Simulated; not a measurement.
# Collinear magnetic orders of GdZn

Does GdZn prefer parallel or opposed moments?

Program: an electronic-structure code. Level of theory: LDA with U = 6 eV on Gd f; plane-wave spin-polarised DFT, collinear, default PAW files, self-consistent single point. Results are calculated unless marked as measured.

The database entry behind the starting cell differs from later determinations by our own check (about 0.4 % long), so it need not match the best structure at ambient conditions.

## (1) Starting point

The structure is cubic, space group Pm-3m (No. 221). The conventional cell has a = 3.618 Å, b = 3.618 Å, c = 3.618 Å, α = 90.00°, β = 90.00°, γ = 90.00°. Nearest to Gd lie 8 Zn at 3.13 Å. Nearest to Zn lie 8 Gd at 3.13 Å. Farther neighbours are not listed.

As a file:

```cif
data_structure
_symmetry_space_group_name_H-M 'P 1'
_symmetry_Int_Tables_number 1
_cell_length_a 3.6180
_cell_length_b 3.6180
_cell_length_c 3.6180
_cell_angle_alpha 90.000
_cell_angle_beta 90.000
_cell_angle_gamma 90.000
_cell_volume 47.36
loop_
_atom_site_label
_atom_site_type_symbol
_atom_site_fract_x
_atom_site_fract_y
_atom_site_fract_z
_atom_site_occupancy
Gd1 Gd 0.00000 0.00000 0.00000 1
Zn2 Zn 0.50000 0.50000 0.50000 1
```

## (2) Order 1, typed as ferro +

The first start has every moment pointing the same way.

The input, input.yaml:

```yaml
crystal:
  lattice:
    - [3.618, 0.0, 0.0]
    - [0.0, 3.618, 0.0]
    - [0.0, 0.0, 3.618]
  atoms:
    - { symbol: Gd, position: [0.0, 0.0, 0.0], spin: 7.0 }
    - { symbol: Zn, position: [0.5, 0.5, 0.5] }
magnetization:
  spin_polarized: true
kpoints:
  mp_grid: { grid: [12, 12, 12] }
hamiltonian:
  xc: lda
  hubbard: { sites: [{ species: Gd, l: f, u_eff: 6.0 }] }
scf:
  occupations: { method: fermi_dirac, width: 0.15 }
  lower_state_search: "off"
checkpoint:
  write: ground.run
  compress: false
  write_wavefunctions: false
  write_every: 100000
```

On the command line:

```
$ dft run input.yaml --threads 2 --pin off --max-ram 5120MiB --backend cpu --events-out ev --progress --plain --runs-dir out
```

Numbers of over 12 decimals in the logs are rounded to 6 here.

Log:

```text
Gd: projections on atomic orbitals take those of the free atom [Kr 4d10] 4f7 5s2 5p6 5d1 6s2, of charge +0.00 (hamiltonian.pseudopotentials.projection_atoms); the dataset's partial waves leave at most 2.5e-4 of an orbital's norm unspanned inside its sphere
Zn: projections on atomic orbitals take those of the free atom [Ar] 3d10 4s2, of charge +0.00 (hamiltonian.pseudopotentials.projection_atoms); the dataset's partial waves leave at most 6.8e-7 of an orbital's norm unspanned inside its sphere
Engine: dft, aarch64-unknown-linux-gnu
Pseudopotentials: kind: paw
Pseudopotential: Gd, paw, valence charge 18, recommended cutoff 420 eV (normal), Gd.paw
Pseudopotential: Zn, paw, valence charge 12, recommended cutoff 420 eV (normal), Zn.paw
Functional definition: SPW92
  exchange = slater_x
  correlation = pw_c
Crystal: 2 atoms, lattice volume = 47.359 Å³
Basis set: ecut = 420 eV, 925 PW (Γ)
Bands: 23, of which v1, the nominal top of the filled ones, is band 15 counted from 1 (14 counted from 0)
Symmetry: 48 space group operations
Space group: Pm-3m (ITA 221), of the structure as read, at distance tolerance 3.6e-5 Å
Magnetic group: BNS 221.92 (UNI 1594), of the structure as read, at distance tolerance 3.6e-5 Å
k-points: 84 of 1728
Non-local potential: Gd, projectors of the file, l = 0: 3, l = 1: 2, l = 2: 2, l = 3: 3
Non-local potential: Zn, projectors of the file, l = 0: 2, l = 1: 2, l = 2: 3, l = 3: 1
PAW form: soft (Blöchl's): semilocal exchange-correlation on the pseudo side does not see the compensation charge
PAW frozen core: Gd, regenerated for the run's functional, and the local potential with it (the file was generated under x = pbe(κ = 0.804, μ = 0.219515), c = pbe(β = 0.066725))
PAW frozen core: Zn, regenerated for the run's functional, and the local potential with it (the file was generated under x = pbe(κ = 0.804, μ = 0.219515), c = pbe(β = 0.066725))
PAW one-centre angular grid: Gd, 590 points (default); XC on 64 Gauss nodes
PAW one-centre angular grid: Zn, 590 points (default); XC on 64 Gauss nodes
Initial density: superposition of atomic densities (chi_scale 0.1, normalization cell)
Starting moments: Σ|m| = 7 μB on 1 of 2 sites
Initial wavefunctions: pseudopotential atomic-orbital guess
Functional: x = slater, c = lda
SCF iter   1: F=—  HF=-12371.466566 eV  |F-HF|=—  |Δ(HF+E_count)|=         —  Δρ=2.51e-1 (↑2.02e-1 ↓2.51e-1)  dr2=1.67e0  dr2_m=2.21e1  M=7.893 μB ∫|m|=7.900 μB  β_m=1.00  ethr=3.10e-3  ⟨swp⟩=5.1  Hψ=17009  notcnv=0
preconditioner: auto → Kerker (q_TF=auto, 2.528 Å⁻¹)  [metal: Δε(μ)=0.042 eV  Ē_g=11.534 eV  σ=0.150 eV  W_gap=0.07  n_scr=18 (ndim 8)  ℏωp=28.6 eV  f_vac=0.000  D(μ)=1.15/eV (n_scr^D=6)]
spin=Collinear: Kerker preconditioning applied to the charge; magnetization (m = ρ↑ − ρ↓) channel mixes plain (no charge-response kernel on spin).
SCF iter   2: F=—  HF=-12367.616071 eV  |F-HF|=—  |Δ(HF+E_count)|=    3.85e0  Δρ=3.20e-2 (↑1.03e-2 ↓3.20e-2)  dr2=5.60e-1  dr2_m=1.09e-1  M=7.718 μB ∫|m|=7.722 μB  β_m=0.30  ethr=3.10e-3  ⟨swp⟩=2.6  Hψ=9724  notcnv=0
SCF iter   3: F=—  HF=-12370.884946 eV  |F-HF|=—  |Δ(HF+E_count)|=    3.27e0  Δρ=1.68e-2 (↑1.06e-2 ↓1.68e-2)  dr2=8.09e-2  dr2_m=6.91e-2  M=7.687 μB ∫|m|=7.691 μB  β_m=0.30  ethr=1.87e-3  ⟨swp⟩=2.1  Hψ=8189  notcnv=0
SCF iter   4: F=—  HF=-12372.279494 eV  |F-HF|=—  |Δ(HF+E_count)|=    1.39e0  Δρ=1.01e-2 (↑1.01e-2 ↓9.81e-3)  dr2=1.58e-2  dr2_m=3.90e-2  M=7.662 μB ∫|m|=7.665 μB  β_m=0.30  ethr=2.70e-4  ⟨swp⟩=3.0  Hψ=8979  notcnv=0
SCF iter   5: F=—  HF=-12372.968659 eV  |F-HF|=—  |Δ(HF+E_count)|=   6.89e-1  Δρ=9.61e-3 (↑9.61e-3 ↓5.91e-3)  dr2=7.91e-3  dr2_m=2.46e-2  M=7.644 μB ∫|m|=7.647 μB  β_m=1.00  ethr=5.27e-5  ⟨swp⟩=2.7  Hψ=8169  notcnv=0
SCF iter   6: F=—  HF=-12373.235057 eV  |F-HF|=—  |Δ(HF+E_count)|=   2.66e-1  Δρ=3.01e-3 (↑3.01e-3 ↓1.38e-3)  dr2=4.79e-3  dr2_m=5.58e-4  M=7.608 μB ∫|m|=7.611 μB  β_m=0.30  ethr=2.64e-5  ⟨swp⟩=2.0  Hψ=7232  notcnv=0
SCF iter   7: F=—  HF=-12373.407895 eV  |F-HF|=—  |Δ(HF+E_count)|=   1.73e-1  Δρ=9.45e-4 (↑9.45e-4 ↓7.29e-4)  dr2=7.00e-5  dr2_m=2.45e-4  M=7.600 μB ∫|m|=7.603 μB  β_m=0.30  ethr=1.60e-5  ⟨swp⟩=2.2  Hψ=7622  notcnv=0
SCF iter   8: F=—  HF=-12373.496646 eV  |F-HF|=—  |Δ(HF+E_count)|=   8.88e-2  Δρ=7.14e-4 (↑7.14e-4 ↓7.01e-4)  dr2=8.72e-5  dr2_m=1.69e-4  M=7.594 μB ∫|m|=7.597 μB  β_m=0.30  ethr=2.33e-7  ⟨swp⟩=3.1  Hψ=7971  notcnv=0
SCF iter   9: F=—  HF=-12373.541845 eV  |F-HF|=—  |Δ(HF+E_count)|=   4.52e-2  Δρ=5.87e-4 (↑5.67e-4 ↓5.87e-4)  dr2=1.46e-5  dr2_m=1.40e-4  M=7.589 μB ∫|m|=7.592 μB  β_m=0.30  ethr=2.33e-7  ⟨swp⟩=2.1  Hψ=7287  notcnv=0
SCF iter  10: F=—  HF=-12373.563504 eV  |F-HF|=—  |Δ(HF+E_count)|=   2.17e-2  Δρ=5.22e-4 (↑5.02e-4 ↓5.22e-4)  dr2=6.57e-6  dr2_m=1.11e-4  M=7.586 μB ∫|m|=7.589 μB  β_m=0.30  ethr=4.86e-8  ⟨swp⟩=3.0  Hψ=7981  notcnv=0
SCF iter  11: F=—  HF=-12373.574316 eV  |F-HF|=—  |Δ(HF+E_count)|=   1.08e-2  Δρ=4.58e-4 (↑4.24e-4 ↓4.58e-4)  dr2=1.29e-6  dr2_m=8.42e-5  M=7.584 μB ∫|m|=7.587 μB  β_m=0.30  ethr=2.19e-8  ⟨swp⟩=3.3  Hψ=8494  notcnv=0
Mixer restart at iter 11: flushing history
spin-set hold released at iteration 11 (settled: charge residual and site-moment steps within their bounds): the magnetisation degrees of freedom join the quasi-Newton model from the next iteration; the mixer history was flushed
SCF iter  12: F=—  HF=-12373.579725 eV  |F-HF|=—  |Δ(HF+E_count)|=   5.41e-3  Δρ=3.90e-4 (↑3.80e-4 ↓3.90e-4)  dr2=1.17e-6  dr2_m=6.41e-5  M=7.581 μB ∫|m|=7.585 μB  β_m=0.65  ethr=4.29e-9  ⟨swp⟩=3.1  Hψ=8241  notcnv=0
SCF iter  13: F=—  HF=-12373.585137 eV  |F-HF|=—  |Δ(HF+E_count)|=   5.41e-3  Δρ=1.50e-4 (↑1.50e-4 ↓9.18e-5)  dr2=3.45e-6  dr2_m=6.15e-6  M=7.576 μB ∫|m|=7.579 μB  β_m=0.82  ethr=3.91e-9  ⟨swp⟩=3.0  Hψ=9786  notcnv=0
SCF iter  14: F=—  HF=-12373.585139 eV  |F-HF|=—  |Δ(HF+E_count)|=   2.13e-6  Δρ=2.92e-5 (↑2.92e-5 ↓2.57e-5)  dr2=3.87e-7  dr2_m=2.73e-7  M=7.575 μB ∫|m|=7.579 μB  β_m=0.91  ethr=3.91e-9  ⟨swp⟩=2.0  Hψ=6264  notcnv=0
SCF iter  15: F=—  HF=-12373.585139 eV  |F-HF|=—  |Δ(HF+E_count)|=   2.09e-7  Δρ=1.71e-5 (↑1.71e-5 ↓1.17e-5)  dr2=3.33e-7  dr2_m=8.50e-9  M=7.575 μB ∫|m|=7.578 μB  β_m=0.70  ethr=1.29e-9  ⟨swp⟩=2.2  Hψ=6367  notcnv=0
SCF iter  16: F=-12373.585139 eV  HF=-12373.585139 eV  |F-HF|=1.74e-8  |Δ(HF+E_count)|=   2.37e-7  Δρ=5.08e-6 (↑2.81e-6 ↓5.08e-6)  dr2=2.80e-8  dr2_m=2.67e-9  M=7.575 μB ∫|m|=7.578 μB  ethr=3.33e-10  ⟨swp⟩=2.0  Hψ=11916  notcnv=0
SCF 1 converged in 16 iterations: F = -12373.585139 eV  dr2 = 2.80e-8
  greatest PAW one-centre occupation: 0.997 electrons in one spin orbital (limit 2), on the Gd atom at site 0 (counted from 0), in its partial waves of l = 0
SCF converged after 16 iterations
Magnetization: 7.5750 μB (18.7875 up, 11.2125 down)
Absolute magnetization: 7.5799 μB (∫|ρ↑−ρ↓|, with the PAW one-centre terms)
Spin contamination: 0.0213 ħ² per cell (⟨S²⟩ above its minimum at these occupations)
Per-site moments (μB) at R_I (Å): [(7.246199, 1.292478), (0.039725, 1.292478)]
Free energy (F): -12373.585139 eV
Harris-Foulkes:  -12373.585139 eV  (|F-HF|=1.74e-8)
Internal energy: -12373.473077 eV  (E = F + TS)
E sigma→0 (E₀):  -12373.529108 eV
Entropy (-TS):   -0.112062 eV (-56.031 meV/atom)
Fermi energy:    11.677589 eV
--- Per-component energies (eV) ---
  E_band       = -7.415832
  E_kinetic    = 536.273607
  E_local      = -3619.499322  (includes V_loc(G=0)·N_el)
  E_nonlocal   = 903.815357
  E_hartree    = 1498.749403
  E_xc         = -367.967866
  E_vxc        = -307.284323  (∫ρ·V_xc dr)
  E_hubbard    = 0.049998  (on-site DFT+U / exact-exchange correction)
  E_vhub       = -20.932353  (the Hubbard potential's part of the band-sum identity)
  E_paw        = -7995.888601  (= ΣΔE_a)
  E_vpaw       = -497.294863  (= ΣTr[D̂ρ^β])
  E_aug_tail   = -0.000356  (compensation charges beyond the density's cutoff)
  E_ewald      = -3331.841471
  E_core_change = 2.836174  (= ΣΔE_core)
  E_smearing   = -0.112062  (= −TS)
  E_closure    = 0.000000  (closes the sum)
  Σ components = -12373.585139   (vs F -12373.585139, Δ=0.00e0)
Occupation matrices written to <dir>
```

Elapsed: 11 s, on 2 threads of Arm Neoverse V1, shared host; peak memory 0.45 GiB.

Site moment by atom:

| atom | site moment (μB) |
| --- | --- |
| Gd1 | 7.25 |
| Zn2 | 0.04 |

The run ends ferromagnetic, with moments up to 7.25 μB.

## (3) Start 2: antiferro q=(0,0,1/2) +−

Wavevectors q are in fractions of the reciprocal vectors of the first cell as typed.

Opposed moments come next; the k mesh has the same density, so that energies compare.

This order needs a doubled cell of 4 atoms.

input.yaml, the sections that differ from step 2:

```yaml
crystal:
  lattice:
    - [3.618, 0.0, 0.0]
    - [0.0, 3.618, 0.0]
    - [0.0, 0.0, 7.236]
  atoms:
    - { symbol: Gd, position: [0.0, 0.0, 0.0], spin: 7.0 }
    - { symbol: Gd, position: [0.0, 0.0, 0.5], spin: -7.0 }
    - { symbol: Zn, position: [0.5, 0.5, 0.25] }
    - { symbol: Zn, position: [0.5, 0.5, 0.75] }
kpoints:
  mp_grid: { grid: [12, 12, 6] }
# magnetization, hamiltonian, scf, checkpoint: as in step 2
```

Log:

```text
[...]
band count auto-derived: 46, from the close of a first SCF at 45 (N_el = 60.0; filled up to band 30; 45 by the electrons, moments and atoms)
[...]
Crystal: 4 atoms, lattice volume = 94.719 Å³
Basis set: ecut = 420 eV, 1841 PW (Γ)
Bands: 45, of which v1, the nominal top of the filled ones, is band 30 counted from 1 (29 counted from 0)
Symmetry: 16 space group operations
[...]
k-points: 112 of 864
[...]
Starting moments: Σ|m| = 14 μB on 2 of 4 sites
Starting magnetic order: antiferromagnet; a translation exchanges its spin sublattices: spin-degenerate at every k-point
[...]
SCF iter   1: F=—  HF=-24742.952330 eV  |F-HF|=—  |Δ(HF+E_count)|=         —  Δρ=2.28e-1 (↑2.28e-1 ↓2.28e-1)  dr2=3.35e0  dr2_m=4.42e1  M=0.000 μB ∫|m|=15.461 μB  β_m=1.00  ethr=3.10e-3  ⟨swp⟩=6.2  Hψ=20088  notcnv=0
[...]
SCF iter  16: F=-24747.138511 eV  HF=-24747.138511 eV  |F-HF|=5.04e-8  |Δ(HF+E_count)|=   7.43e-7  Δρ=3.64e-6 (↑3.64e-6 ↓3.64e-6)  dr2=7.10e-8  dr2_m=1.64e-9  M=0.000 μB ∫|m|=14.910 μB  ethr=1.67e-10  ⟨swp⟩=4.1  Hψ=21073  notcnv=0
SCF 1, on 45 bands, converged in 16 iterations: F = -24747.138511 eV; the run's SCF on all bands comes behind
[...]
The result of the SCF on 45 bands, without forces or a stress, told ahead of the SCF on all bands, whose result is the run's:
SCF converged after 16 iterations
Magnetization: 0.0000 μB (30.0000 up, 30.0000 down)
Absolute magnetization: 14.9164 μB (∫|ρ↑−ρ↓|, with the PAW one-centre terms)
[...]
Per-site moments (μB) at R_I (Å): [(7.208939, 1.292478), (-7.208939, 1.292478), (8.549590226385054e-16, 1.292478), (-8.648447132023106e-16, 1.292478)]
Free energy (F): -24747.138511 eV
[...]
Internal energy: -24746.875890 eV  (E = F + TS)
E sigma→0 (E₀):  -24747.007201 eV
Entropy (-TS):   -0.262621 eV (-65.655 meV/atom)
Fermi energy:    11.679010 eV
[...]
--- Band table (eV; the first three rows and the last of 224) ---
  k-point 0 ↑: bands = [... 26 lower, 7.7863, 8.3492, 11.2738, 11.5178, 12.2979, 12.9769, 12.9769, 14.3844, ... 11 higher]
  k-point 1 ↑: bands = [... 26 lower, 7.1134, 9.0982, 11.2827, 11.5268, 12.2790, 13.0682, 13.0682, 14.3324, ... 11 higher]
  k-point 2 ↑: bands = [... 26 lower, 6.3331, 10.0723, 11.3012, 11.4323, 12.2406, 13.3154, 13.3154, 14.1835, ... 11 higher]
  k-point 111 ↓: bands = [... 26 lower, 8.3352, 10.4081, 10.4081, 10.6713, 10.6713, 13.1211, 13.3522, 13.7190, ... 11 higher]
Bands: 46, of which v1, the nominal top of the filled ones, is band 30 counted from 1 (29 counted from 0)
[...]
Starting moments: Σ|m| = 14 μB on 2 of 4 sites; this step starts from the density that it was given
iter 1 solved again at ethr=1.69e-8 eV; its pass at ethr=3.10e-3 eV (dr2=1.01e-5 eV) is discarded
[...]
SCF iter   2: F=-24747.138511 eV  HF=-24747.138511 eV  |F-HF|=1.88e-8  |Δ(HF+E_count)|=   1.00e-8  Δρ=2.57e-6 (↑2.57e-6 ↓2.57e-6)  dr2=4.02e-8  dr2_m=1.20e-9  M=0.000 μB ∫|m|=14.910 μB  ethr=1.18e-10  ⟨swp⟩=6.4  Hψ=18340  notcnv=0
SCF 2 converged in 2 iterations: F = -24747.138511 eV  dr2 = 4.02e-8
SCF converged after 18 iterations (16 of them on 45 bands)
Magnetization: 0.0000 μB (30.0000 up, 30.0000 down)
Absolute magnetization: 14.9164 μB (∫|ρ↑−ρ↓|, with the PAW one-centre terms)
[...]
Per-site moments (μB) at R_I (Å): [(7.208941, 1.292478), (-7.208941, 1.292478), (8.168962061105079e-16, 1.292478), (-8.267815984356078e-16, 1.292478)]
Free energy (F): -24747.138511 eV
[...]
Internal energy: -24746.875890 eV  (E = F + TS)
E sigma→0 (E₀):  -24747.007200 eV
Entropy (-TS):   -0.262621 eV (-65.655 meV/atom)
Fermi energy:    11.678996 eV
[...]
--- Band table (eV; the first three rows and the last of 224) ---
  k-point 0 ↑: bands = [... 26 lower, 7.7863, 8.3492, 11.2738, 11.5178, 12.2979, 12.9769, 12.9769, 14.3842, ... 12 higher]
  k-point 1 ↑: bands = [... 26 lower, 7.1134, 9.0982, 11.2826, 11.5267, 12.2790, 13.0682, 13.0682, 14.3323, ... 12 higher]
  k-point 2 ↑: bands = [... 26 lower, 6.3331, 10.0722, 11.3012, 11.4322, 12.2405, 13.3154, 13.3154, 14.1834, ... 12 higher]
  k-point 111 ↓: bands = [... 26 lower, 8.3352, 10.4081, 10.4081, 10.6713, 10.6713, 13.1211, 13.3522, 13.7190, ... 12 higher]
Occupation matrices written to <dir>
```

Run time: 43 s. Hardware: 2 threads; peak memory 0.95 GiB; 85 s of CPU time.

Site moment by atom:

| atom | site moment (μB) |
| --- | --- |
| Gd1 | 7.21 |
| Gd2 | -7.21 |
| Zn3 | 0.00 |
| Zn4 | 0.00 |

The run ends antiferromagnetic, with moments up to 7.21 μB, 7.94 meV an atom above the first run in free energy.

[end of part 1 of 2]

[Logs and program files are shortened in this print: banners, set-up blocks, solver, clock and traceback lines can be left out without a mark of their own.]

[Logs are printed without paths, hosts, clocks, repeated set-up lines and the standing remarks that a program may print on its own settings, such as how far it seeks lower states.]

[Hosts, paths, dates, database ids (printed as entryN), source tags and the programs' standing remarks are cut or masked in the printed files.]

[Where a cell is said to come from a database of computed structures, the database is the Materials Project.]
